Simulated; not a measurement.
# The interstitial Cu_i (void) in AlN (P6_3mc) at charge +1, part 2 of 2

Wanted: the geometry of Cu_i (void) at charge +1 in AlN (P6_3mc), and the states that it brings. We take a cell of 72 host atoms with 1 Cu put in.

Plane-wave PAW DFT, r2SCAN; relaxation and single points of a defect supercell at fixed charge in a uniform background.

So far: Starting point; Geometry, r2SCAN.

## 3. Single point on the relaxed structure

Level of this step: plane-wave PAW DFT, r2SCAN; single point of a charged defect supercell on the structure relaxed with r2SCAN; PAW set soft_1.

The relaxed structure is kept and the sampling changed to a 2×2×2 shifted mesh. This run also reports how far each state near the gap is spread.

The sampling is now a 2×2×2 shifted mesh.

qp1.point/input.yaml

```yaml
crystal:
  checkpoint: "../qp1.relax.run"
  host: checkpoint
total_charge: 1
basis:
  ecutwfc: 500
  xc_grid: 2
hamiltonian:
  xc: r2scan
  pseudopotentials: { kind: paw, paw: { folder: soft_1 } }
kpoints:
  mp_grid: { grid: [2, 2, 2], shift: [0.5, 0.5, 0.5] }
scf:
  occupations: { method: fermi_dirac, width: 0.01 }
  max_iter: 60
output:
  forces: true
  eigenvalues: true
  charged_corrections:
    epsilon: [4.49, 4.49, 4.72]
    static_epsilon: [8.15, 8.15, 9.65]
    defect_position: [0.666667, 0.666667, 0.345]
  eigenstates: { localisation: true }
  populations: true
  band_densities: [{ bands: [v1, v1] }, { bands: [c1, c1] }]
  write_density: true
  write_potential: true
  volumetric_format: npy
  elf: true
checkpoint:
  read: "../qp1.relax.run"
  write: "../qp1.point.run"
  compress: false
  write_wavefunctions: false
  write_every: 100000
```

Launch:

```bash
$ dft run input.yaml --threads 4 --pin off --max-ram 7536MiB --backend cpu --events-out ev --progress --plain --runs-dir out
```

Numbers of over 12 decimals in the logs are rounded to 6 here.

What it wrote:

```text
[...]
crystal.checkpoint: the structure is that of <dir>, a `relax` run, at its step 6: its result, under r2scan at a charge of 1 e; 73 atoms read, 0 with a starting moment; crystal.structure_sha256 for this input is
[...]
Crystal: 73 atoms, lattice volume = 748.907 Å³
Basis set: ecut = 500 eV, 18913 PW (Γ), exchange–correlation on 144×144×150 points (8 copies of the dense FFT grid, shifted against one another)
Bands: 226, of which v1, the nominal top of the filled ones, is band 153 counted from 1 (152 counted from 0)
Symmetry: 1 space group operations
[...]
k-points: 4 of 8 (time reversal used)
[...]
Stability of the state it starts from, as read at its close in the unpolarized treatment: not read negative (Ritz values of 1 − χ₀K, real part plus size of imaginary part, from 0.99 to 1.4, by its mixing steps under no symmetry)
[...]
SCF iter   7: F=-40061.119655 eV  HF=-40061.119655 eV  |F-HF|=1.72e-8  |Δ(HF+E_count)|=   4.97e-8  Δρ=2.85e-6  dr2=5.45e-8  dr2_τ=4.05e-9  ethr=3.27e-11  ⟨swp⟩=13.2  Hψ=6465  notcnv=0
SCF 1 converged in 7 iterations: F = -40061.119655 eV  dr2 = 5.45e-8
[...]
SCF converged after 7 iterations
Free energy (F): -40061.119655 eV
[...]
Internal energy: -40061.119655 eV  (E = F + TS)
E sigma→0 (E₀):  -40061.119655 eV
Fermi energy:    10.114875 eV
[...]
--- Forces (eV/Å), atoms counted from 1 ---
  atom   1  Al     0.02414848    -0.01370109    -0.01775226
  atom   2  Al    -0.02812155     0.01923395    -0.02291098
  [... 30 atoms left out ...]
  atom  33  Al     0.02713539    -0.02523801    -0.03169073
  [... 1 atom left out ...]
  atom  35  N      0.06928201    -0.01016667     0.04002383
  atom  36  N     -0.03626215     0.03257256     0.01610179
  [... 4 atoms left out ...]
  atom  41  Al     0.02624977    -0.01706392    -0.02422286
  [... 1 atom left out ...]
  atom  43  N      0.02444606    -0.01661305     0.02145219
  [... 16 atoms left out ...]
  atom  60  N     -0.04741025     0.02961433     0.02899631
  [... 4 atoms left out ...]
  atom  65  Al     0.02985617    -0.01542722    -0.02904191
  [... 1 atom left out ...]
  atom  67  N      0.04282618    -0.05605843     0.04257524
  atom  68  N     -0.04482705     0.02066836     0.01452746
  [... 4 atoms left out ...]
  atom  73  Cu     0.00026096    -0.00039173    -0.00584067
  max |Σ_I F_I| component: 2.57e-2 eV/Å
[...]
F Makov-Payne    = n/a  (the rows are of the electrons' constant alone; dft place-levels tells what screens the charge)
[...]
--- Band table (eV) ---
[...]
[... further k-points left out ...]
--- Löwdin populations: 73 sites ---
  site symbol       q [e]
     0     Al      1.8472
     1     Al      1.8515
  [... 30 atoms left out ...]
    32     Al      1.9362
  [... 1 atom left out ...]
    34      N      6.0381
    35      N      6.0485
  [... 4 atoms left out ...]
    40     Al      1.9365
  [... 1 atom left out ...]
    42      N      6.0385
  [... 16 atoms left out ...]
    59      N      6.0483
  [... 4 atoms left out ...]
    64     Al      1.9362
  [... 1 atom left out ...]
    66      N      6.0381
    67      N      6.0485
  [... 4 atoms left out ...]
    72     Cu     18.0884
  spilling = 0.008171 (of n_electrons = 306.000000)
--- Band densities, each state counted as filled ---
  window                                       electrons  max residual (eV)  cut levels
  bands: [v1, v1]                               2.000000             3.4e-9           0
  bands: [c1, c1]                               2.000000             9.3e-5           0
```

The job ended after 92 s (4 threads of Arm Neoverse V1, shared host; peak memory 4.1 GiB).

Under r2SCAN at a 2×2×2 shifted mesh the largest force component on this structure is 0.07 eV/Å.

From eigenstates.tsv, first k-point; energies on the run's zero. The participation number counts the atoms that a state is spread over, of 73; bands count from 0.

```
spin  band  energy (eV)  occupation  participation  largest share on  share
both   147        6.846        2.00           32.2              Cu73   0.09
both   148        7.002        2.00           12.8              Cu73   0.24
both   149        7.065        2.00            8.9              Cu73   0.29
both   150        7.133        2.00           15.9              Cu73   0.19
both   151        7.633        2.00            3.5              Cu73   0.51
both   152        7.736        2.00            3.8              Cu73   0.49
both   153       12.537        0.00           13.2              Cu73   0.23
both   154       13.096        0.00           61.9              Al58   0.03
both   155       13.165        0.00           61.0               N43   0.03
both   156       13.271        0.00           64.6              Al66   0.03
both   157       13.411        0.00           62.4              Al34   0.03
```

Under r2SCAN at the first k-point of a 2×2×2 shifted mesh, the highest filled state is spread over 4 of 73 atoms, and the lowest empty one, 4.80 eV above it, is spread over 13 of 73 atoms.

Löwdin populations of the atoms near the centre, and their excess over far atoms of the same element, which can also hold differences between inequivalent host sites (the log counts sites from 0):

```
atom  distance from the centre (Å)  electrons  excess
Cu73                          0.33     18.088       -
 N43                          2.07      6.038  -0.025
 N35                          2.08      6.038  -0.025
 N67                          2.08      6.038  -0.026
Al41                          2.15      1.936   0.084
Al33                          2.15      1.936   0.084
Al65                          2.15      1.936   0.084
 N36                          2.38      6.049  -0.015
```

Smooth density of the highest filled band in the ac plane at fractional y = 0.667, through the centre, with atoms of Cu within 0.45 Å of it.

Ten steps, logarithmic in the rise over the least value, from '_' (0.0 Å⁻³) to '@' (2.7 Å⁻³), each cell a mean:
```
____________________________________________________
____________________________________________________
____________________________________________________
____________________________________________________
____________________________________________________
____________________________________________________
____________________________________________________
____________________________________________________
____________________________________________________
____________________________________________________
____________________________________________________
__________________________________________....______
______________________........____________......____
________________________........==++==::__......____
__________________________....--##@@%%==....________
____________________________..--**##**--..__________
______________________________....__....____________
____________________________________________________
____________________________________________________
____________________________________________________
____________________________________________________
____________________________________________________
____________________________________________________
____________________________________________________
```
Columns run along a (9.3 Å), rows up along c (10.0 Å). Atoms in or near the plane, at fractional coordinates: Cu at (0.67, 0.38).

Smooth density of the lowest empty band in the ac plane at fractional y = 0.667, through the centre, with atoms of Cu within 0.45 Å of it.

Ten steps, logarithmic in the rise over the least value, from '0' (-0.02 Å⁻³) to '9' (0.17 Å⁻³), each cell a mean:
```
44444444444444444444444444
44444444444444444444444444
44444444444444444444444444
44444444444444444444444444
44444444444444444444444444
44444444444444444444444444
44444444444444444444444444
44444444444444444444444444
44444444444444445554444445
55444445555544555555544555
55544455555544555555544555
55444445555544555555554555
54444444455445555555554445
44444444444444443034444444
44444444444445667986654444
44444444444456788988865444
55544445555456899999865445
55544455555545789998755555
44444444444555567877555544
44444444444555555555555544
44444444444455544444555444
54444444555444554444444455
55444445555544444444444555
54444444555544444444444555
```
Columns run along a (9.3 Å), rows up along c (10.0 Å). Atoms in or near the plane, at fractional coordinates: Cu at (0.67, 0.38).

Electrostatic potential energy in the ac plane at fractional y = 0.667, through the centre, with atoms of Cu within 0.45 Å of it. With pseudopotentials it is smooth inside the atoms' cores, unlike the true potential.

Ten even steps from '0' (-2 eV) to '9' (12 eV), each cell a mean:
```
98631268998521478987411579
99865689999755689998755799
99988899999988899999888899
99887889999877889999877899
88754468888644578887644578
88620157887510368887411478
98731268998621478997522579
99865689999765689999755789
99988899999888899999888899
99887789998877889999877789
88753468887544678887644578
87520157887411467776521468
98631268998633553225533578
99865689999865510000556799
99988899999987500000378999
99887789999887600000478899
88754468888755531003555678
88630257887522466666522468
98631268987522478988522478
99865689998755689999755689
99988899999887899999877899
99887789999877889999877899
88753468888644578887644678
88620157887510368887301478
```
Columns run along a (9.3 Å; values clipped at the 3rd and 97th percentile), rows up along c (10.0 Å). Atoms in or near the plane, at fractional coordinates: Cu at (0.67, 0.38).

From the caveats of place-levels on the r2SCAN run of this state at a 2×2×2 shifted mesh, each cut to its opening words:

- charge +1: it parts from the run at its places by a charge that spreads by about 1.6 Å along one vector (1.4 Å or more is wide), by its potential at epsilon [4.49, 4.49, [...]
- charge +1: its displacements don't fall off away from the defect: farther atoms stand 0.014 Å off the host's places

## 4. What came out

```yaml
charge: +1
total_moment: none, the run has no spin polarisation
energy_gained_in_the_first_finished_relaxation_of_this_state_as_set_up: 4.03 eV, from the start as set up
largest_displacement_from_the_places_given_at_the_start: 0.33 Å
neighbours_of_cu73: N 1.95, N 1.95, N 1.95, Al 2.30, Al 2.30, Al 2.30, Al 2.33, Al 2.33, Al 2.33 Å
highest_filled_state_at_the_first_k_point: spread over 4 of 73 atoms
lowest_empty_state_at_the_first_k_point: 4.80 eV above it, spread over 13 of 73 atoms
```

What this shows: At charge +1 the cell relaxes by 4.03 eV from its start (a figure that depends in part on that start) in its first finished relaxation; after the last one (r2SCAN) atoms stand up to 0.33 Å from the places given at the start; at the first k-point the highest filled state is spread over 4 of 73 atoms and the lowest empty one lies 4.80 eV above it. place-levels (r2SCAN) holds charge +1 at 0 μB, and puts (+2/+1) at -0.08 eV (with band filling) and (+1/0) at 4.31 eV above the valence top, with a gap of 4.88 eV. The energy fell by 4.028 eV from the randomly displaced start; against the sites as typed, Cu73 ends farthest off, by 0.33 Å, once the mean shift is taken out. Against a neutral run at the same places, place-levels reads the difference in charge as wide (1.60 Å where it is widest against the cell, wide from 1.40 Å); the carrier so read can be that of either run. Limits: r2SCAN makes the gap too small and tends to spread out bound carriers.

[Logs are printed without paths, hosts, clocks, repeated set-up lines and the standing remarks that a program may print on its own settings, such as how far it seeks lower states.]

[Hosts, paths, dates, database ids (printed as entryN), source tags and the programs' standing remarks are cut or masked in the printed files.]

[A defect's name tells the site on which it was built; relaxed atoms can leave that site.]

[For some hosts the program warned that the k-mesh of the response run may be too coarse for force constants and the static dielectric constant; such warnings are not shown here.]
